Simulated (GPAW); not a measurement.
# Quasiparticle gap of CaO2 (I4/mmm) in GPAW

Wanted: ground state, empty states, screening and self-energy for CaO2 (I4/mmm).

Program: GPAW 26.7.0. Level of theory: LDA and many-body steps on it, plane waves. Results are calculated unless marked as measured.

This is a report of a sequence of runs, with most program output left out.

## (1) The structure

The structure is tetragonal, space group I4/mmm (No. 139). The conventional cell has a = 3.280 Å, b = 3.280 Å, c = 6.715 Å, α = 90.00°, β = 90.00°, γ = 90.00°. Nearest to Ca lie 10 O at 2.44 to 2.61 Å. Nearest to O lie 1 O at 1.50 Å and 5 Ca at 2.44 to 2.61 Å. Farther neighbours and most contacts between anions are not listed.

The cell and positions are those that the Materials Project relaxed with its own functionals (PBE, PBE+U or r2SCAN), kept fixed.

## (2) Ground state

This step: GPAW 26.7.0; DFT, LDA, plane waves, PAW.

The ground-state density comes first.

The input, run.py:

```python
import json
import numpy as np
from gpaw.mpi import world
from ase import Atoms
from gpaw import GPAW, PW, FermiDirac

atoms = Atoms(['Ca', 'O', 'O'],
    cell=[[-1.6401221511, 1.6401221511, 3.3575684600],
      [1.6401221511, -1.6401221511, 3.3575684600],
      [1.6401221511, 1.6401221511, -3.3575684600]],
    scaled_positions=[[0.5000000000, 0.5000000000, 0.0000000000],
      [0.8879509800, 0.8879509800, 0.0000000000],
      [0.1120490200, 0.1120490200, 0.0000000000]],
    pbc=(True, True, True))
calc = GPAW(mode=PW(600),
    xc='LDA',
    kpts={'size': (10, 10, 10), 'gamma': True},
    occupations=FermiDirac(0.001),
    nbands=-7,
    convergence={'density': 1e-6, 'bands': -3},
    maxiter=100,
    txt='gs.txt')
atoms.calc = calc
res = {'energy': atoms.get_potential_energy()}
kpts = calc.get_ibz_k_points()
res['kpts'] = kpts
res['eigenvalues'] = [calc.get_eigenvalues(kpt=k) for k in range(len(kpts))]
res['n_electrons'] = calc.get_number_of_electrons()
calc.write('gs.gpw')

if world.rank == 0:
    with open('result.json', 'w') as f:
        json.dump(res, f, default=lambda x: x.tolist())
```

Started as:

```
$ mpirun -n 4 gpaw python run.py
```

Wall time 15 s (4 MPI ranks of Arm Neoverse V1, shared host); peak memory 0.67 GiB.

This step gave:

* total energy: -20.01 eV
* gap: 2.747 eV
* k of the valence top: 0.4, -0.4, 0.4
* k of the conduction bottom: 0.3, 0.3, -0.3
* least direct gap: 2.903 eV

The gap is indirect, with the least direct gap 0.16 eV higher.

## (3) Bands along the symmetry lines

Levels along a band path, at the cheap level, show where the edges lie and whether the meshes to come will hold them.

The input, run.py:

```python
import json
import numpy as np
from gpaw.mpi import world
from gpaw import GPAW

path = [[0.000000, 0.000000, 0.000000],
    [0.000000, 0.000000, 0.062500],
    [0.000000, 0.000000, 0.125000],
    [0.000000, 0.000000, 0.187500],
    [0.000000, 0.000000, 0.250000],
    [0.000000, 0.000000, 0.312500],
    [0.000000, 0.000000, 0.375000],
    [0.000000, 0.000000, 0.437500],
    [0.000000, 0.000000, 0.500000],
    [0.031250, 0.031250, 0.468750],
    [0.062500, 0.062500, 0.437500],
    [0.093750, 0.093750, 0.406250],
    [0.125000, 0.125000, 0.375000],
    [0.156250, 0.156250, 0.343750],
    [0.187500, 0.187500, 0.312500],
    [0.218750, 0.218750, 0.281250],
    [0.250000, 0.250000, 0.250000],
    [0.218750, 0.281250, 0.218750],
    [0.187500, 0.312500, 0.187500],
    [0.156250, 0.343750, 0.156250],
    [0.125000, 0.375000, 0.125000],
    [0.093750, 0.406250, 0.093750],
    [0.062500, 0.437500, 0.062500],
    [0.031250, 0.468750, 0.031250],
    [0.000000, 0.500000, 0.000000],
    [0.000000, 0.437500, 0.000000],
    [0.000000, 0.375000, 0.000000],
    [0.000000, 0.312500, 0.000000],
    [0.000000, 0.250000, 0.000000],
    [0.000000, 0.187500, 0.000000],
    [0.000000, 0.125000, 0.000000],
    [0.000000, 0.062500, 0.000000],
    [0.000000, 0.000000, 0.000000],
    [0.062500, 0.062500, -0.062500],
    [0.125000, 0.125000, -0.125000],
    [0.187500, 0.187500, -0.187500],
    [0.250000, 0.250000, -0.250000],
    [0.312500, 0.312500, -0.312500],
    [0.375000, 0.375000, -0.375000],
    [0.437500, 0.437500, -0.437500],
    [0.500000, 0.500000, -0.500000],
    [0.476207, 0.523793, -0.476207],
    [0.452414, 0.547586, -0.452414],
    [0.428620, 0.571380, -0.428620],
    [0.404827, 0.595173, -0.404827],
    [0.381034, 0.618966, -0.381034],
    [0.357241, 0.642759, -0.357241],
    [0.333448, 0.666552, -0.333448],
    [0.309654, 0.690346, -0.309654],
    [-0.309654, 0.309654, 0.309654],
    [-0.270948, 0.270948, 0.270948],
    [-0.232241, 0.232241, 0.232241],
    [-0.193534, 0.193534, 0.193534],
    [-0.154827, 0.154827, 0.154827],
    [-0.116120, 0.116120, 0.116120],
    [-0.077414, 0.077414, 0.077414],
    [-0.038707, 0.038707, 0.038707],
    [0.000000, 0.000000, 0.000000],
    [0.000000, 0.000000, 0.500000],
    [-0.014914, 0.014914, 0.500000],
    [-0.029827, 0.029827, 0.500000],
    [-0.044741, 0.044741, 0.500000],
    [-0.059654, 0.059654, 0.500000],
    [-0.074568, 0.074568, 0.500000],
    [-0.089482, 0.089482, 0.500000],
    [-0.104395, 0.104395, 0.500000],
    [-0.119309, 0.119309, 0.500000],
    [0.500000, 0.500000, -0.119309],
    [0.500000, 0.500000, -0.166895],
    [0.500000, 0.500000, -0.214482],
    [0.500000, 0.500000, -0.262068],
    [0.500000, 0.500000, -0.309654],
    [0.500000, 0.500000, -0.357241],
    [0.500000, 0.500000, -0.404827],
    [0.500000, 0.500000, -0.452414],
    [0.500000, 0.500000, -0.500000]]
calc = GPAW('gs.gpw').fixed_density(kpts=path,
    symmetry='off',
    nbands=21,
    convergence={'bands': 17},
    txt='bands.txt')
res = {}
kpts = calc.get_ibz_k_points()
res['kpts'] = kpts
res['eigenvalues'] = [calc.get_eigenvalues(kpt=k) for k in range(len(kpts))]
res['n_electrons'] = calc.get_number_of_electrons()

if world.rank == 0:
    with open('result.json', 'w') as f:
        json.dump(res, f, default=lambda x: x.tolist())
```

Started as:

```
$ mpirun -n 4 gpaw python run.py
```

Wall time 11 s (4 MPI ranks); peak memory 0.71 GiB; 44 s of CPU time.

Numbers from this step:

```yaml
gap: 2.730 eV
k_of_the_valence_top: 0.4048, 0.5952, -0.4048
k_of_the_conduction_bottom: 0.3125, 0.3125, -0.3125
least_direct_gap: 2.912 eV
```

The gap is 2.730 eV, −0.017 eV from the run before at this level.

Electronic bands along the path, in eV, zero at the top of the highest filled band:

| point | band 8 | band 9 | band 10 | band 11 | band 12 | band 13 | band 14 | band 15 |
| --- | --- | --- | --- | --- | --- | --- | --- | --- |
| Γ | -3.43 | -3.43 | -1.17 | -1.17 | 3.52 | 4.39 | 5.47 | 6.75 |
| halfway | -4.72 | -3.77 | -2.02 | -0.47 | 4.21 | 5.90 | 6.59 | 6.73 |
| X | -4.76 | -3.89 | -2.74 | -0.70 | 3.92 | 7.03 | 7.31 | 7.53 |
| halfway | -4.69 | -4.13 | -2.34 | -0.96 | 3.51 | 7.03 | 7.50 | 7.51 |
| P | -4.47 | -4.47 | -1.60 | -1.60 | 3.17 | 7.03 | 7.47 | 7.47 |
| halfway | -4.93 | -4.41 | -1.30 | -1.03 | 3.08 | 6.59 | 7.13 | 7.17 |
| N | -5.43 | -4.44 | -0.94 | -0.24 | 2.97 | 5.61 | 6.35 | 6.82 |
| halfway | -4.45 | -3.97 | -1.14 | -0.73 | 3.65 | 4.74 | 6.56 | 6.99 |
| Γ | -3.43 | -3.43 | -1.17 | -1.17 | 3.52 | 4.39 | 5.47 | 6.75 |
| halfway | -3.71 | -3.71 | -0.55 | -0.55 | 2.89 | 3.19 | 5.79 | 6.94 |
| M | -3.90 | -3.90 | -0.02 | -0.02 | 2.91 | 2.92 | 6.06 | 7.02 |
| halfway | -4.35 | -4.10 | -0.33 | 0.00 | 3.19 | 3.81 | 6.48 | 6.75 |
| S | -4.82 | -4.41 | -0.91 | -0.08 | 3.71 | 5.70 | 5.86 | 6.69 |
| jump to S0 | -4.82 | -4.41 | -0.91 | -0.08 | 3.71 | 5.70 | 5.86 | 6.69 |
| halfway | -4.61 | -4.09 | -1.34 | -0.72 | 4.21 | 5.32 | 6.55 | 6.74 |
| Γ | -3.43 | -3.43 | -1.17 | -1.17 | 3.52 | 4.39 | 5.47 | 6.75 |
| jump to X | -4.76 | -3.89 | -2.74 | -0.70 | 3.92 | 7.03 | 7.31 | 7.53 |
| halfway | -4.74 | -3.99 | -2.61 | -0.68 | 3.90 | 7.11 | 7.29 | 7.41 |
| R | -4.69 | -4.25 | -2.26 | -0.61 | 3.83 | 7.08 | 7.17 | 7.33 |
| jump to G | -4.69 | -4.25 | -2.26 | -0.61 | 3.83 | 7.08 | 7.17 | 7.33 |
| halfway | -4.50 | -4.30 | -0.59 | -0.23 | 3.39 | 4.60 | 6.37 | 6.66 |
| M | -3.90 | -3.90 | -0.02 | -0.02 | 2.91 | 2.92 | 6.06 | 7.02 |

## (4) Empty states on the mesh, 4×4×4 mesh, 52 bands

The sums over transitions need many empty states on a uniform mesh; this step solves for them.

The input, run.py:

```python
import json
import numpy as np
from gpaw.mpi import world
from gpaw import GPAW

calc = GPAW('gs.gpw').fixed_density(kpts={'size': (4, 4, 4), 'gamma': True},
    nbands=60,
    convergence={'bands': 52},
    txt='nscf.txt')
calc.write('full.gpw', mode='all')
res = {}
kpts = calc.get_ibz_k_points()
res['kpts'] = kpts
res['eigenvalues'] = [calc.get_eigenvalues(kpt=k) for k in range(len(kpts))]
res['n_electrons'] = calc.get_number_of_electrons()

if world.rank == 0:
    with open('result.json', 'w') as f:
        json.dump(res, f, default=lambda x: x.tolist())
```

Started as:

```
$ mpirun -n 4 gpaw python run.py
```

Elapsed: 11 s, on 4 MPI ranks; peak memory 0.69 GiB; 42 s of CPU time.

This step gave:

```
gap                                                           : 2.908 eV
k of the valence top                                          : 0.5, 0.5, 0.5
k of the conduction bottom                                    : 0.25, 0.25, -0.25
least direct gap                                              : 2.927 eV
k points computed                                             : 13
lowest point of the top converged band, above the valence top : 53.2862 eV
```

On this mesh the gap is 2.908 eV. The earlier step found 2.747 eV, so this mesh misses an edge.

## (5) Screening and self-energy, 4×4×4 mesh, 42 bands, screening to 65 eV

G0W0 replaces the xc potential by the self-energy, built once from these orbitals. Only a window of levels is corrected, while the sums run over the empty bands that the input names.

This step: G0W0 on LDA, plane waves, PAW.

The input, run.py:

```python
import json
import numpy as np
from gpaw.mpi import world
from gpaw.response.g0w0 import G0W0

gw = G0W0('full.gpw',
    filename='gw',
    kpts=[0, 4, 12],
    bands=(9, 13),
    ecut=65,
    nbands=42,
    integrate_gamma='WS',
    ppa=True)
gw.calculate()
res = {mode: {k: v for k, v in r.items() if k != 'sigma_eskwn'}
       for mode, r in gw.all_results.items()}

if world.rank == 0:
    with open('result.json', 'w') as f:
        json.dump(res, f, default=lambda x: x.tolist())
```

Started as:

```
$ mpirun -n 4 gpaw python run.py
```

Wall time 21 s (4 MPI ranks); peak memory 1.2 GiB.

This step gave:

```
G0W0 gap on the points computed              : 5.957 eV
least direct G0W0 gap on the computed points : 5.957 eV
Z at the valence top                         : 0.7967
Z at the conduction bottom                   : 0.8093
starting gap on the mesh                     : 2.908 eV
k of the valence top                         : 0.5, 0.5, 0.5
k of the conduction bottom                   : 0.5, 0.5, 0.5
```

The gap on the mesh goes from 2.91 eV to 5.96 eV, a correction of +3.05 eV. The start differs from the 2.75 eV found before because the two sample other k points.

Limits: finite bands, cutoff and mesh; coarse k mesh. v1 is the top filled band, c1 the lowest empty one. The levels before and after the correction (eV, zero at the valence-band top of each column):

|  | conduction bottom | valence top |
| --- | --- | --- |
| Kohn-Sham | 2.91 | 0.00 |
| G0W0 | 5.96 | 0.00 |

|  | level | energy (eV) |
| --- | --- | --- |
| Kohn-Sham | (0.5 0.5 0.5) v2-v1 | 0.000 |
| Kohn-Sham | (0.5 0.5 0.5) c1 | 2.927 |
| Kohn-Sham | (0.5 0.5 0.5) c2 | 2.932 |
| G0W0 | (0.5 0.5 0.5) v2-v1 | 0.000 |
| G0W0 | (0.5 0.5 0.5) c1 | 6.002 |
| G0W0 | (0.5 0.5 0.5) c2 | 5.957 |

## (6) Where the time went

Times are wall times on 4 MPI ranks of Arm Neoverse V1, shared host, good to a factor of about two.

| step | time | share | memory (GiB) |
| --- | --- | --- | --- |
| ground state | 15 s | 27 % | 0.67 |
| bands along the symmetry lines | 11 s | 19 % | 0.71 |
| empty states on the mesh | 11 s | 18 % | 0.69 |
| screening and self-energy | 21 s | 36 % | 1.2 |

## (7) What came out

* LDA gap: 2.73 eV, indirect
* G0W0 gap on the mesh: 5.96 eV
* G0W0 gap over the zone (rigid shift): 5.78 eV
* GW settings: 4×4×4 mesh, 42 bands, screening to 65 eV, Godby-Needs plasmon pole
* known limits: not at the basis limit; coarse k mesh

In words: G0W0 moves the gap on the mesh from 2.91 eV to 5.96 eV (+3.05 eV), with Z of 0.80 and 0.81 at the edges. The mesh misses the band edges by 0.18 eV in all; a rigid shift gives 5.78 eV for the zone. Only 3 of the mesh's irreducible points were corrected, so a valley elsewhere could overtake. Bands and cutoff are finite, so the gap is not at the basis limit. The miss can reach some tenths of an eV and take either sign; the mesh is an error of its own. These stock PAW sets were not made for GW. In the G0W0 run levels were corrected at 3 k points alone, so a gap called «on the mesh» is the least over those, and an edge elsewhere would be missed. A denser mesh or path gives a starting gap of 2.73 eV: the GW mesh misses a band edge, so its gaps are not the fundamental one. The 4×4×4 mesh is coarse for this cell, which bears on the long-range parts of exchange and screening.

[Paths, hosts, dates, memory and timing lines, banners, echoed tables and standing remarks are left out of the program output.]

[Logs are printed without paths, hosts, clocks, repeated set-up lines and the standing remarks that a program may print on its own settings, such as how far it seeks lower states.]

[Runs of the session that timed out or met a known fault of the program may be left out.]

[Hosts, paths, dates, database ids (printed as entryN), source tags and the programs' standing remarks are cut or masked in the printed files.]
